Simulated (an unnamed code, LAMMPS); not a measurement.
**What do other settings change for glassy CaAl2Si2O8 (91 atoms)?**

Density of this cell: 2.71 g/cm³. The cell holds 91 atoms: 14 Al, 7 Ca, 56 O and 14 Si. Cell: a = 10.609 Å, b = 10.609 Å, c = 10.609 Å, α = 90.0°, β = 90.0°, γ = 90.0°. 91 atoms (14 Al, 7 Ca, 56 O, 14 Si) placed at random at 2.71 g/cm³, melted at 4500 K for 20 ps at fixed volume with the Morse and Coulomb pair potential with partial charges (Pedone, Malavasi, Menziani, Cormack and Segre, J. Phys. Chem. B 110, 11780 (2006)). Quenched from 4500 K to 300 K at 10 K/ps and fixed volume, held 5 ps.

Geometry: as built.

Reference run: Kohn-Sham DFT, PBE, PAW (set soft_2), plane waves (unnamed code), cutoff 420 eV, Γ point, fixed occupations.

- r.m.s. force component: 1.212 eV/Å
- pressure: 6.503 GPa
- gap (highest filled to lowest empty level): 3.253 eV
- SCF cycles: 9
- time: 17 s on 4 threads of Arm Neoverse V2, shared host

Variants, in no order:
A. support functions low
B. charge +1 (smearing 0.025 eV, spin polarised)
C. cutoff 200 eV
D. dispersion D3(BJ)+ATM
E. functional BLYP

Q: Order the variants from the smallest to the largest r.m.s. change of the forces.

A, D, E, B, C.

```tsv
variant	Δ force, r.m.s. (meV/Å)	share of r.m.s. force (%)
A. support functions low	0.923	0.0762
D. dispersion D3(BJ)+ATM	7.82	0.645
E. functional BLYP	41.5	3.43
B. charge +1 (smearing 0.025 eV, spin polarised)	216	17.8
C. cutoff 200 eV	399	32.9
```

[Logs are printed without paths, hosts, clocks, repeated set-up lines and the standing remarks that a program may print on its own settings, such as how far it seeks lower states.]

[Hosts, paths, dates, database ids (printed as entryN), source tags and the programs' standing remarks are cut or masked in the printed files.]
